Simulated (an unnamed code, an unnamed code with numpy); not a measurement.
## SnO2: Seebeck coefficient, 900 K against p-type doping, fitted and tested on a withheld row

System: SnO2, 4 Sn and 8 O in the cell, space group Fd-3m. Cell as run: a = 6.320, b = 6.320, c = 6.320 Å, angles 60.0, 60.0, 60.0°, 12 atoms. From the study “Band extrema and thermoelectric coefficients of SnO2”.

Method: DFT PBEsol, scalar-relativistic, plane waves, PAW; PAW set soft_1 (unnamed code). Settings shared by all rows: cutoff 600 eV. The valence top is 3-fold degenerate, so holes have several branches whose masses depend on direction. Spin–orbit coupling, left out here, would split a branch off, which lowers the hole density of states and the p-type Seebeck coefficient. Semilocal functionals usually give gaps that are too small, and light masses that are too light along with them. Spin–orbit coupling is left out, which can shift and split bands of the heavier elements.

Boltzmann transport in rigid bands with a constant relaxation time, without phonon drag. Mean of the diagonal.

The table, with one value held back:

| p-type doping (cm⁻³) | Seebeck coefficient, 900 K (μV/K) |
| --- | --- |
| 1.000e17 | 1094.6 |
| 1.000e18 | 902.3 |
| 3.000e18 | 807.7 |
| 1.000e19 | 703.9 |
| 3.000e19 | 609.2 |
| 1.000e20 | 505.4 |
| 3.000e20 | 410.5 |
| 1.000e21 | ? |

What Seebeck coefficient, 900 K should the row at p-type doping = 1.000e21 cm⁻³ hold? Fit a suitable law to the other rows.

**Law.** For a non-degenerate semiconductor the Seebeck coefficient moves by (k/e) ln 10 = 198 μV/K for each decade of carriers, a straight line in log10 n. Only rows with |S| over 200 μV/K (a picked bound, near the onset of degeneracy) and past any maximum of |S| are used. In symbols, S = c0 + c1 log10 n, with Seebeck coefficient, 900 K in μV/K.

**Fit.** Least squares on 7 rows: the means are 18.9187 for log10 n and 719.086 for the value; the sums about the means are Sxx = 8.63634 and Sxy = -1702.47. So c1 = Sxy/Sxx = -197.129 and c0 = 719.086 − c1 × 18.9187 = 4448.51.

| p-type doping (cm⁻³) | log10 n | computed | fit | computed − fit |
| --- | --- | --- | --- | --- |
| 1.000e17 | 17 | 1094.6 | 1097.32 | -2.72 |
| 1.000e18 | 18 | 902.3 | 900.19 | 2.11 |
| 3.000e18 | 18.477 | 807.7 | 806.16 | 1.54 |
| 1.000e19 | 19 | 703.9 | 703.06 | 0.84 |
| 3.000e19 | 19.477 | 609.2 | 609.03 | 0.17 |
| 1.000e20 | 20 | 505.4 | 505.93 | -0.53 |
| 3.000e20 | 20.477 | 410.5 | 411.90 | -1.40 |

The slope is -197 μV/K a decade, 99 % of the non-degenerate 198.

**Prediction.** At p-type doping = 1.000e21 cm⁻³, log10 n = 21, so the law predicts 308.80 μV/K. The computed value is 306.1 μV/K, 2.70 below the prediction (0.9 % of it). The row lies beyond the fitted rows, so this is an extrapolation. The miss is 1.7 times the rms residual of the fit, 1.57.

Wall times in the study that this comes from, which may hold more runs than are used here (unnamed code, PBEsol, SnO2, 12 atoms, cutoff 600 eV), all on 4 threads of Arm Neoverse V2, shared host:

| run | k-mesh | dense mesh | runs | wall time |
| --- | --- | --- | --- | --- |
| SCF | 4×4×4 | – | 1 | 2.9 s |
| cell relaxation | 6×6×6 | – | 2 | 11 to 27 s each |
| SCF, dense-mesh levels and bands, from a saved state | 6×6×6 | 8×8×8 | 1 | 17 s |
| SCF and states at listed k-points, from a saved state | 6×6×6 | – | 1 | 29 s |

Each time is that of one step. Some steps read the files of earlier runs, which need not all be listed here.

[Hosts, paths, dates, database ids (printed as entryN), source tags and the programs' standing remarks are cut or masked in the printed files.]
